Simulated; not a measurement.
# Magnetic state of Fe3N from several starts, part 2 of 2

Wanted: the moments of Fe3N and the energy of each order that was tried.

Plane-wave spin-polarised DFT; first run at PBEsol; each input names its own settings.

So far, largest site moment (μB): step 2 (start 1: ferro ++++++) 1.99; step 3 (start 2: antiferro +++−−−) 1.80; step 5 (run 4 (antiferro ++−+−−)) 1.94.

## 6. Run 5 (antiferro q=(0,0,1/2) +−+−+−+−+−−+)

Level of this step: PBEsol; plane-wave spin-polarised DFT, collinear, default PAW files, self-consistent single point.

The cell is doubled to 16 atoms to hold this order.

input.yaml

```yaml
crystal:
  lattice:
    - [4.716, 0.0, 0.0]
    - [-2.358, 4.0841758042, 0.0]
    - [0.0, 0.0, 8.788]
  atoms:
    - { symbol: Fe, position: [0.0, 0.66655, 0.0], spin: 2.8 }
    - { symbol: Fe, position: [0.0, 0.66655, 0.5], spin: -2.8 }
    - { symbol: Fe, position: [0.33345, 0.33345, 0.0], spin: 2.8 }
    - { symbol: Fe, position: [0.33345, 0.33345, 0.5], spin: -2.8 }
    - { symbol: Fe, position: [0.66655, 0.0, 0.0], spin: 2.8 }
    - { symbol: Fe, position: [0.66655, 0.0, 0.5], spin: -2.8 }
    - { symbol: Fe, position: [0.33345, 0.0, 0.25], spin: 2.8 }
    - { symbol: Fe, position: [0.33345, 0.0, 0.75], spin: -2.8 }
    - { symbol: Fe, position: [0.66655, 0.66655, 0.25], spin: 2.8 }
    - { symbol: Fe, position: [0.66655, 0.66655, 0.75], spin: -2.8 }
    - { symbol: Fe, position: [0.0, 0.33345, 0.25], spin: -2.8 }
    - { symbol: Fe, position: [0.0, 0.33345, 0.75], spin: 2.8 }
    - { symbol: "N", position: [0.3333333333, 0.6666666667, 0.125] }
    - { symbol: "N", position: [0.3333333333, 0.6666666667, 0.625] }
    - { symbol: "N", position: [0.6666666667, 0.3333333333, 0.375] }
    - { symbol: "N", position: [0.6666666667, 0.3333333333, 0.875] }
magnetization:
  spin_polarized: true
kpoints:
  mp_grid: { grid: [10, 10, 4] }
hamiltonian:
  xc: pbesol
scf:
  occupations: { method: fermi_dirac, width: 0.05 }
  lower_state_search: "off"
checkpoint:
  write: ground.run
  compress: false
  write_wavefunctions: false
  write_every: 100000
```

Launch:

```bash
$ dft run input.yaml --threads 4 --pin off --max-ram 8192MiB --backend cpu --events-out ev --progress --plain --runs-dir out
```

Numbers of over 12 decimals in the logs are rounded to 6 here.

The program printed:

```text
Engine: dft, aarch64-unknown-linux-gnu
Pseudopotentials: kind: paw
Pseudopotential: Fe, paw, valence charge 16, recommended cutoff 420 eV (normal), Fe.paw
Pseudopotential: N, paw, valence charge 5, recommended cutoff 420 eV (normal), N.paw
Functional definition: PBEsol
  exchange = pbesol_x
  correlation = pbesol_c
Crystal: 16 atoms, lattice volume = 169.265 Å³
Basis set: ecut = 420 eV, 3287 PW (Γ)
Bands: 148, of which v1, the nominal top of the filled ones, is band 106 counted from 1 (105 counted from 0)
Symmetry: 1 space group operations
[...]
SCF iter  28: F=—  HF=-54900.693863 eV  |F-HF|=—  |Δ(HF+E_count)|=   5.03e-6  Δρ=3.29e-5 (↑3.29e-5 ↓3.29e-5)  dr2=6.89e-6  dr2_m=2.89e-7  M=0.000 μB ∫|m|=25.067 μB  β_m=0.33  ethr=1.72e-9  ⟨swp⟩=2.0  Hψ=45660  notcnv=0  defer=4412
SCF iter  29: F=—  HF=-54900.693863 eV  |F-HF|=—  |Δ(HF+E_count)|=   1.70e-7  Δρ=9.84e-6 (↑9.84e-6 ↓9.84e-6)  dr2=4.03e-7  dr2_m=7.94e-8  M=0.000 μB ∫|m|=25.067 μB  β_m=0.50  ethr=1.72e-9  ⟨swp⟩=1.0  Hψ=25842  notcnv=0  defer=4412
Error: SIGTERM received: cancelled by the caller after 29 completed SCF iterations
```

Run time: 5 min. Hardware: 4 threads of Arm Neoverse V2, shared host; peak memory 5 GiB.

Residual by cycle:

cycle, log10 residual and a bar from the least value:
```
        1        0.7 ##############################
        4       -0.4 ##########################
        6       -0.9 #######################
        9       -1.9 ###################
       11        0.0 ###########################
       14       -1.8 ####################
       16       -2.0 ##################
       19       -2.8 ###############
       21       -4.1 ##########
       24       -4.4 ########
       26       -5.4 ####
       29       -6.4
```

The run was cut off at its time limit.

After 29 cycles the residual stands at 4.0e-7.

The program's message: “Error: SIGTERM received: cancelled by the caller after 29 completed SCF iterations”

## 7. Start 6: antiferro q=(1/2,1/2,1/2) +−+−+−+−−++−

This order needs a doubled cell of 16 atoms.

input.yaml

```yaml
crystal:
  lattice:
    - [9.432, 0.0, 0.0]
    - [2.358, 4.0841758042, 0.0]
    - [4.716, 0.0, 4.394]
  atoms:
    - { symbol: Fe, position: [0.666725, 0.66655, 0.0], spin: 2.8 }
    - { symbol: Fe, position: [0.166725, 0.66655, 0.0], spin: -2.8 }
    - { symbol: Fe, position: [0.0, 0.33345, 0.0], spin: 2.8 }
    - { symbol: Fe, position: [0.5, 0.33345, 0.0], spin: -2.8 }
    - { symbol: Fe, position: [0.333275, 0.0, 0.0], spin: 2.8 }
    - { symbol: Fe, position: [0.833275, 0.0, 0.0], spin: -2.8 }
    - { symbol: Fe, position: [0.916725, 0.0, 0.5], spin: 2.8 }
    - { symbol: Fe, position: [0.416725, 0.0, 0.5], spin: -2.8 }
    - { symbol: Fe, position: [0.75, 0.66655, 0.5], spin: -2.8 }
    - { symbol: Fe, position: [0.25, 0.66655, 0.5], spin: 2.8 }
    - { symbol: Fe, position: [0.583275, 0.33345, 0.5], spin: 2.8 }
    - { symbol: Fe, position: [0.083275, 0.33345, 0.5], spin: -2.8 }
    - { symbol: "N", position: [0.7083333333, 0.6666666667, 0.25] }
    - { symbol: "N", position: [0.2083333333, 0.6666666667, 0.25] }
    - { symbol: "N", position: [0.7916666667, 0.3333333333, 0.75] }
    - { symbol: "N", position: [0.2916666667, 0.3333333333, 0.75] }
magnetization:
  spin_polarized: true
kpoints:
  mp_grid: { grid: [9, 9, 9] }
hamiltonian:
  xc: pbesol
scf:
  occupations: { method: fermi_dirac, width: 0.05 }
  lower_state_search: "off"
checkpoint:
  write: ground.run
  compress: false
  write_wavefunctions: false
  write_every: 100000
```

The program printed:

```text
Engine: dft, aarch64-unknown-linux-gnu
Pseudopotentials: kind: paw
Pseudopotential: Fe, paw, valence charge 16, recommended cutoff 420 eV (normal), Fe.paw
Pseudopotential: N, paw, valence charge 5, recommended cutoff 420 eV (normal), N.paw
Functional definition: PBEsol
  exchange = pbesol_x
  correlation = pbesol_c
Crystal: 16 atoms, lattice volume = 169.265 Å³
Basis set: ecut = 420 eV, 3309 PW (Γ)
Bands: 148, of which v1, the nominal top of the filled ones, is band 106 counted from 1 (105 counted from 0)
Symmetry: 2 space group operations
[...]
SCF iter  24: F=—  HF=-54900.337961 eV  |F-HF|=—  |Δ(HF+E_count)|=   1.21e-6  Δρ=1.54e-5 (↑1.54e-5 ↓1.54e-5)  dr2=1.32e-6  dr2_m=1.09e-7  M=0.000 μB ∫|m|=25.022 μB  β_m=0.83  ethr=8.80e-9  ⟨swp⟩=1.0  Hψ=25963  notcnv=0  defer=4377
SCF iter  25: F=—  HF=-54900.337961 eV  |F-HF|=—  |Δ(HF+E_count)|=   5.71e-9  Δρ=1.02e-5 (↑1.02e-5 ↓1.02e-5)  dr2=5.86e-7  dr2_m=4.46e-8  M=0.000 μB ∫|m|=25.021 μB  β_m=0.79  ethr=6.21e-10  ⟨swp⟩=1.1  Hψ=26002  notcnv=0  defer=4377
SCF iter  26: F=—  HF=-54900.337961 eV  |F-HF|=—  |Δ(HF+E_count)|=   1.58e-8  Δρ=4.40e-6 (↑4.40e-6 ↓4.40e-6)  dr2=1.23e-7  dr2_m=4.38e-9  M=0.000 μB ∫|m|=25.021 μB  β_m=0.76  ethr=2.76e-10  ⟨swp⟩=1.0  Hψ=25963  notcnv=0  defer=4377
```

It took 5 min on 4 threads; peak memory 5.1 GiB.

Residual by cycle:

cycle, log10 residual and a bar from the least value:
```
        1        0.6 ##############################
        3        0.3 #############################
        6       -1.4 ######################
        8       -2.7 #################
       10       -3.2 ###############
       12       -2.9 ################
       15       -2.3 ##################
       17       -2.6 #################
       19       -3.5 ##############
       21       -4.7 #########
       24       -5.9 ####
       26       -6.9
```

The run was cut off at its time limit.

After 26 cycles the residual stands at 1.2e-7.

## 8. Ranking

Lowest of the starts tried; no proof of the ground state. Ranking, by row:

```
     typed order        final state  order kept  energy over the lowest (meV an atom)  energy (meV a magnetic atom)  largest moment (μB)  net moment (μB a cell)  atoms
    ferro ++++++      ferromagnetic         yes                                     0                             0                1.989                   12.56      8
antiferro ++-+--  antiferromagnetic         yes                                   106                         141.4                1.937                       0      8
antiferro +++---  antiferromagnetic         yes                                 125.3                           167                1.802                       0      8
```

## 9. What came out

```
lowest state found                : ferromagnetic (typed ferro ++++++)
largest site moment in that state : 1.99 μB
net moment a cell in that state   : 12.6 μB
next state                        : antiferromagnetic, 141 meV a magnetic atom higher
```

What this shows: Of the runs that finished, the ferromagnetic state from the start «ferro ++++++» lies lowest, with moments up to 1.99 μB, 141 meV a magnetic atom below the next, an antiferromagnetic state. Not in the ranking, since the run did not finish: «antiferro q=(0,1/2,0) +−+−+−+−−+−+», «antiferro q=(0,0,1/2) +−+−+−+−+−−+» and «antiferro q=(1/2,1/2,1/2) +−+−+−+−−++−».

Caveats: Only free energies at a smearing of 0.05 eV are compared; with states at the Fermi level the differences shift at zero width. Only 3 distinct end states were reached, which is no proof of the ground state: further patterns and wavevectors are not in the ranking. The cell is a database entry; whether it is the phase that this substance takes at low temperature was not checked, so the results belong to this structure alone. The program's own search for lower states was off in the run that this rests on.

[Logs and program files are shortened in this print: banners, set-up blocks, solver, clock and traceback lines can be left out without a mark of their own.]

[Logs are printed without paths, hosts, clocks, repeated set-up lines and the standing remarks that a program may print on its own settings, such as how far it seeks lower states.]

[Hosts, paths, dates, database ids (printed as entryN), source tags and the programs' standing remarks are cut or masked in the printed files.]

[Where a cell is said to come from a database of computed structures, the database is the Materials Project.]
